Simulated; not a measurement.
# Sr_Sc in Sc2Si2O7 (C2/m), charge −1, part 2 of 3

Wanted: the geometry of Sr_Sc at charge −1 in Sc2Si2O7 (C2/m), and the states that it brings. We take a cell of 88 host atoms with 1 Sc taken out and 1 Sr put in.

Plane-wave PAW DFT, PBEsol; relaxation and single points of a defect supercell at fixed charge in a uniform background.

So far: Starting point; Relaxing the atoms, PBEsol.

### Step 3. Single point

Level of this step: plane-wave PAW DFT, PBEsol; single point of a charged defect supercell on the structure relaxed with PBEsol.

The relaxed structure is kept and the sampling changed to a 2×2×2 shifted mesh. This run also reports how far each state near the gap is spread.

The sampling is now a 2×2×2 shifted mesh.

Contents of qm1.point/input.yaml:

```yaml
crystal:
  checkpoint: "../qm1.relax.run"
  host: checkpoint
total_charge: -1
basis:
  ecutwfc: 420
  xc_grid: 2
hamiltonian:
  xc: pbesol
kpoints:
  mp_grid: { grid: [2, 2, 2], shift: [0.5, 0.5, 0.5] }
scf:
  occupations: { method: fermi_dirac, width: 0.01 }
  max_iter: 60
output:
  forces: true
  eigenvalues: true
  charged_corrections:
    epsilon: [[3.73, 0.0, 0.05], [0.0, 3.63, 0.0], [0.05, 0.0, 3.43]]
    static_epsilon: [[12.14, 0.0, -0.56], [0.0, 10.01, 0.0], [-0.56, 0.0, 9.26]]
    defect_position: [0.654838, 0.345162, 0.5]
  eigenstates: { localisation: true }
  populations: true
  band_densities: [{ bands: [v1, v1] }, { bands: [c1, c1] }]
  write_density: true
  write_potential: true
  volumetric_format: npy
checkpoint:
  read: "../qm1.relax.run"
  write: "../qm1.point.run"
  compress: false
  write_wavefunctions: false
  write_every: 100000
```

On the command line:

```
$ dft run input.yaml --threads 4 --pin off --max-ram 6594MiB --backend cpu --events-out ev --progress --plain --runs-dir out
```

Numbers of over 12 decimals in the logs are rounded to 6 here.

The program printed:

```text
[...]
crystal.checkpoint: the structure is that of <dir>, a `relax` run, at its step 7: its result, under pbesol at a charge of -1 e; 88 atoms read, 0 with a starting moment; crystal.structure_sha256 for this input is
[...]
Crystal: 88 atoms, lattice volume = 1007.894 Å³
Basis set: ecut = 420 eV, 19713 PW (Γ), exchange–correlation on 144×144×128 points (8 copies of the dense FFT grid, shifted against one another)
Bands: 376, of which v1, the nominal top of the filled ones, is band 288 counted from 1 (287 counted from 0)
Symmetry: 1 space group operations
[...]
k-points: 4 of 8 (time reversal used)
[...]
Stability of the state it starts from, as read at its close in the unpolarized treatment: not read negative (Ritz values of 1 − χ₀K, real part plus size of imaginary part, from 1.1 to 1.2, by its mixing steps under no symmetry)
[...]
iter 1 solved again at ethr=2.77e-7 eV; its pass at ethr=3.10e-3 eV (dr2=1.60e-3 eV) is discarded
[...]
SCF iter   6: F=-76645.439830 eV  HF=-76645.439830 eV  |F-HF|=1.30e-8  |Δ(HF+E_count)|=   9.37e-8  Δρ=1.21e-6  dr2=1.70e-8  ethr=1.74e-11  ⟨swp⟩=9.8  Hψ=9530  notcnv=0
SCF 1 converged in 6 iterations: F = -76645.439830 eV  dr2 = 1.70e-8
[...]
SCF converged after 6 iterations
Free energy (F): -76645.439830 eV
[...]
Internal energy: -76645.439830 eV  (E = F + TS)
E sigma→0 (E₀):  -76645.439830 eV
Fermi energy:    8.537864 eV
[...]
--- Forces (eV/Å), atoms counted from 1 ---
  atom   1  Sc     0.00371191     0.00761276     0.00056941
  atom   2  Sc    -0.00715578    -0.00445524     0.00123950
  [... 2 atoms left out ...]
  atom   5  O      0.01549321    -0.00675224     0.00800495
  [... 46 atoms left out ...]
  atom  52  O     -0.00067273     0.00973774    -0.00272197
  [... 2 atoms left out ...]
  atom  55  O      0.00207505     0.00406148     0.00805456
  atom  56  Sr     0.00365954    -0.00970288     0.00355901
  atom  57  Sc     0.00366863    -0.02775608    -0.00100994
  [... 4 atoms left out ...]
  atom  62  O     -0.00322945     0.00883406     0.00867634
  [... 2 atoms left out ...]
  atom  65  O      0.00055467     0.01064752    -0.00655489
  [... 9 atoms left out ...]
  atom  75  O     -0.00278438     0.00148890     0.00608716
  [... 7 atoms left out ...]
  atom  83  O     -0.02281105    -0.00708208    -0.00877029
  [... 2 atoms left out ...]
  atom  86  O      0.00710346    -0.00010304    -0.00671635
  [... 2 atoms left out ...]
  max |Σ_I F_I| component: 1.23e-5 eV/Å
[...]
F Makov-Payne    = n/a  (the rows are of the electrons' constant alone; dft place-levels tells what screens the charge)
[...]
--- Band table (eV) ---
[...]
[... further k-points left out ...]
--- Löwdin populations: 88 sites ---
  site symbol       q [e]
     0     Sc      9.7238
     1     Sc      9.7150
  [... 2 atoms left out ...]
     4      O      6.8538
  [... 46 atoms left out ...]
    51      O      6.8310
  [... 2 atoms left out ...]
    54      O      6.8366
    55     Sr      8.1994
    56     Sc      9.7508
  [... 4 atoms left out ...]
    61      O      6.8310
  [... 2 atoms left out ...]
    64      O      6.8365
  [... 9 atoms left out ...]
    74      O      6.7996
  [... 7 atoms left out ...]
    82      O      6.8539
  [... 2 atoms left out ...]
    85      O      6.7995
  [... 2 atoms left out ...]
  spilling = 0.008310 (of n_electrons = 576.000000)
--- Band densities, each state counted as filled ---
  window                                       electrons  max residual (eV)  cut levels
  bands: [v1, v1]                               2.000000             3.0e-9           0
  bands: [c1, c1]                               2.000000             7.8e-5           0
```

It took 2.1 min on 4 threads of Arm Neoverse V2, shared host; peak memory 4 GiB.

Under PBEsol at a 2×2×2 shifted mesh the largest force component on this structure is 0.03 eV/Å.

From eigenstates.tsv, first k-point; energies on the run's zero. The participation number counts the atoms that a state is spread over, of 88; bands count from 0.

| spin | band | energy (eV) | occupation | participation | largest share on | share |
| --- | --- | --- | --- | --- | --- | --- |
| both | 282 | 6.019 | 2.00 | 25.2 | O43 | 0.08 |
| both | 283 | 6.062 | 2.00 | 31.2 | O33 | 0.07 |
| both | 284 | 6.108 | 2.00 | 22.5 | O11 | 0.10 |
| both | 285 | 6.176 | 2.00 | 13.2 | O55 | 0.16 |
| both | 286 | 6.271 | 2.00 | 18.7 | O65 | 0.10 |
| both | 287 | 6.293 | 2.00 | 21.0 | O55 | 0.08 |
| both | 288 | 10.810 | 0.00 | 15.6 | Sc23 | 0.16 |
| both | 289 | 10.919 | 0.00 | 10.7 | Sc35 | 0.23 |
| both | 290 | 10.977 | 0.00 | 12.5 | Sc68 | 0.15 |
| both | 291 | 11.053 | 0.00 | 14.6 | Sc23 | 0.17 |
| both | 292 | 11.150 | 0.00 | 13.3 | Sc35 | 0.18 |

Under PBEsol at the first k-point of a 2×2×2 shifted mesh, the highest filled state is spread over 21 of 88 atoms, and the lowest empty one, 4.52 eV above it, is spread over 16 of 88 atoms.

Löwdin populations of the atoms near the centre, and their excess over far atoms of the same element, which can also hold differences between inequivalent host sites (the log counts sites from 0):

| atom | distance from the centre (Å) | electrons | excess |
| --- | --- | --- | --- |
| Sr56 | 0.23 | 8.199 | - |
| O55 | 2.19 | 6.837 | 0.074 |
| O65 | 2.20 | 6.837 | 0.074 |
| O83 | 2.43 | 6.854 | 0.092 |
| O5 | 2.43 | 6.854 | 0.092 |
| O52 | 2.47 | 6.831 | 0.069 |
| O62 | 2.48 | 6.831 | 0.069 |
| Sc57 | 3.17 | 9.751 | 0.024 |

Smooth density of the highest filled band in the ac plane at fractional y = 0.345, through the centre, with atoms of Sc and Si and O and Sr within 0.45 Å of it.

Ten steps, logarithmic in the rise over the least value, from '_' (0.00 Å⁻³) to '@' (0.10 Å⁻³), each cell a mean:
```
--..____....______________......____......____________::==++
--______________________..----::..____________________::++**
::..____________________..::::::..____________________..::--
::..________________________....________________________..::
..______________________________________________..::..__....
______________________________________________..::::..______
________________....________________________..::::::::..____
________________....::..____________________..--**%%**--..__
________________..--==::____________________::**@@@@##==..__
________________..----::______________..::..::**%%%%**--____
__________....__......________________::==--..--++++--..____
..______......______________....__--==::----....::::..__..::
::....__......____________..----..--**++__..__________--====
----::____....______..::..--**++--..====..__________::==****
++==::..____________::--::==##**==......____________::==++++
==--..______________::--::==**++--..________________......==
::..________________..::__::----..______________________..::
____________________________..________________......______..
____________________________________________..----..________
____________________..____________________..::--==++==::____
________________::--::..____________________..--%%%%**--____
______________..::::..______________________..==####++::____
__________..________________________________::--====::..____
::..____....________________________..........::::..____..::
```
Columns run along a (10.7 Å), rows up along c (9.4 Å). Atoms in or near the plane, at fractional coordinates: Sc at (0.15, 0.99), Si at (0.38, 0.29), O at (0.30, 0.13), Sc at (0.15, 0.50), Si at (0.39, 0.79), O at (0.46, 0.89), O at (0.30, 0.64), Sc at (0.66, 0.00), O at (0.96, 0.40), O at (0.80, 0.14), Sr at (0.64, 0.50), Si at (0.89, 0.80), O at (0.96, 0.90).

Smooth density of the lowest empty band in the ac plane at fractional y = 0.345, through the centre, with atoms of Sc and Si and O and Sr within 0.45 Å of it.

Ten steps, logarithmic in the rise over the least value, from '_' (0.00 × 1e-2 Å⁻³) to '@' (8.21 × 1e-2 Å⁻³), each cell a mean:
```
__::==##@@@@**==::......______..::==**@@%%**==--::........__
____::##@@%%--................____::**%%##::................
__..==**##**--..__........________--++**++::____......______
__..--==++==::____......__________::--==--::________________
__..::----::..____....____________..::::::..________________
____..::::....____....______________......__________________
____..........____....______________________________________
______..::::::..__....______________________________________
______..--==--..____________________________________________
______::++**==..____________________________________________
__..::--**##==..____________________________________________
__::==**####++--::..________________________________________
__..--++##**==--::..________________________________________
____..++##==........____________________________________....
____::==++--..____________________________________..________
____..::--::..____....__________________________......______
____........______....__________________________..::..______
______......____..::--..______________..______..::--::______
______..::::..__..--==::____________........__..----::______
____..::------....==--..____________..::----....::::..______
____..--++++++--::::..____________..::==++==--::::..________
____..==##%%**==--::..______________--**%%**--::::..________
____..==@@@@**..________________..::==%%@@**..______________
__::++##@@@@##==::..__________..--++##@@@@##++--......______
```
Columns run along a (10.7 Å), rows up along c (9.4 Å). Atoms in or near the plane, at fractional coordinates: Sc at (0.15, 0.99), Si at (0.38, 0.29), O at (0.30, 0.13), Sc at (0.15, 0.50), Si at (0.39, 0.79), O at (0.46, 0.89), O at (0.30, 0.64), Sc at (0.66, 0.00), O at (0.96, 0.40), O at (0.80, 0.14), Sr at (0.64, 0.50), Si at (0.89, 0.80), O at (0.96, 0.90).

Electrostatic potential energy in the ac plane at fractional y = 0.345, through the centre, with atoms of Sc and Si and O and Sr within 0.45 Å of it. With pseudopotentials it is smooth inside the atoms' cores, unlike the true potential.

Ten even steps from '_' (-51 eV) to '@' (13 eV), each cell a mean:
```
%%%%**::____==##@@@@@@@@@@@@%%%%%%**::____==##@@@@@@@@@@@@##
++%%##++--==**%%@@@@@@@@@@**==++%%##**==++##%%@@@@@@@@%%++--
**@@%%%%##%%%%@@@@@@%%%%##==--++@@@@%%%%%%@@@@@@@@%%%%##==--
@@@@@@@@@@@@@@@@@@%%**++++****%%@@@@@@@@@@@@@@@@%%++====**##
@@@@@@@@@@@@@@@@@@##--..::++%%@@@@@@@@@@@@@@@@@@##::..::**%%
@@@@@@@@@@@@@@@@@@##--..::**%%@@@@@@@@@@@@@@@@%%##--::--##@@
@@@@@@@@@@@@@@@@@@##++++**%%@@@@@@@@@@@@@@@@@@@@##++**##%%@@
@@@@@@@@@@@@@@@@##==++##%%@@@@@@@@@@@@@@@@@@@@%%++++##@@@@@@
@@@@@@@@%%%%@@@@**==++%%@@@@@@@@@@@@@@%%%%@@@@##++++%%@@@@@@
@@@@%%##****##%%%%##%%@@@@@@@@@@@@%%##****%%@@@@%%@@@@@@@@@@
@@@@##==::::++##@@@@@@@@@@@@@@@@%%**..__..++%%@@@@@@@@@@@@@@
@@%%**..____--##@@@@@@@@@@@@@@@@##--______--%%@@@@@@@@@@@@@@
%%%%**::__..==##@@@@@@@@@@@@@@@@##::______++%%@@@@@@@@@@@@%%
++%%##++==++##%%@@@@@@@@@@@@@@@@%%**::::==##@@@@@@@@@@%%++==
**@@%%%%##%%@@@@@@@@%%%%####%%@@@@%%####%%@@@@@@@@%%%%##==--
%%@@@@@@@@@@@@@@@@##++==++##%%@@@@@@@@@@@@@@@@@@%%**++++****
@@@@@@@@@@@@@@@@%%**..__::**%%@@@@@@@@@@@@@@@@@@##==..::**%%
@@@@@@@@@@@@@@@@%%++....--##@@@@@@@@@@@@@@@@@@@@##--::--**%%
@@@@@@@@@@@@@@@@%%##++++**%%@@@@@@@@@@@@@@@@@@@@##**++**%%@@
@@@@@@@@@@@@@@@@##==++%%@@@@@@@@@@@@@@@@@@@@@@##==++%%@@@@@@
@@@@@@@@@@@@@@%%++::==%%@@@@@@@@@@@@@@@@%%@@%%**--++%%@@@@@@
@@@@@@%%######%%**++##@@@@@@@@@@@@@@%%****##%%%%##%%@@@@@@@@
@@@@%%++--::++##%%@@@@@@@@@@@@@@@@##++::..==##@@@@@@@@@@@@@@
@@%%**::____--##@@@@@@@@@@@@@@@@%%**::____::**%%@@@@@@@@@@@@
```
Columns run along a (10.7 Å; values clipped at the 3rd and 97th percentile), rows up along c (9.4 Å). Atoms in or near the plane, at fractional coordinates: Sc at (0.15, 0.99), Si at (0.38, 0.29), O at (0.30, 0.13), Sc at (0.15, 0.50), Si at (0.39, 0.79), O at (0.46, 0.89), O at (0.30, 0.64), Sc at (0.66, 0.00), O at (0.96, 0.40), O at (0.80, 0.14), Sr at (0.64, 0.50), Si at (0.89, 0.80), O at (0.96, 0.90).

[end of part 2 of 3]

[Logs are printed without paths, hosts, clocks, repeated set-up lines and the standing remarks that a program may print on its own settings, such as how far it seeks lower states.]

[Hosts, paths, dates, database ids (printed as entryN), source tags and the programs' standing remarks are cut or masked in the printed files.]

[A defect's name tells the site on which it was built; relaxed atoms can leave that site.]

[For some hosts the program warned that the k-mesh of the response run may be too coarse for force constants and the static dielectric constant; such warnings are not shown here.]
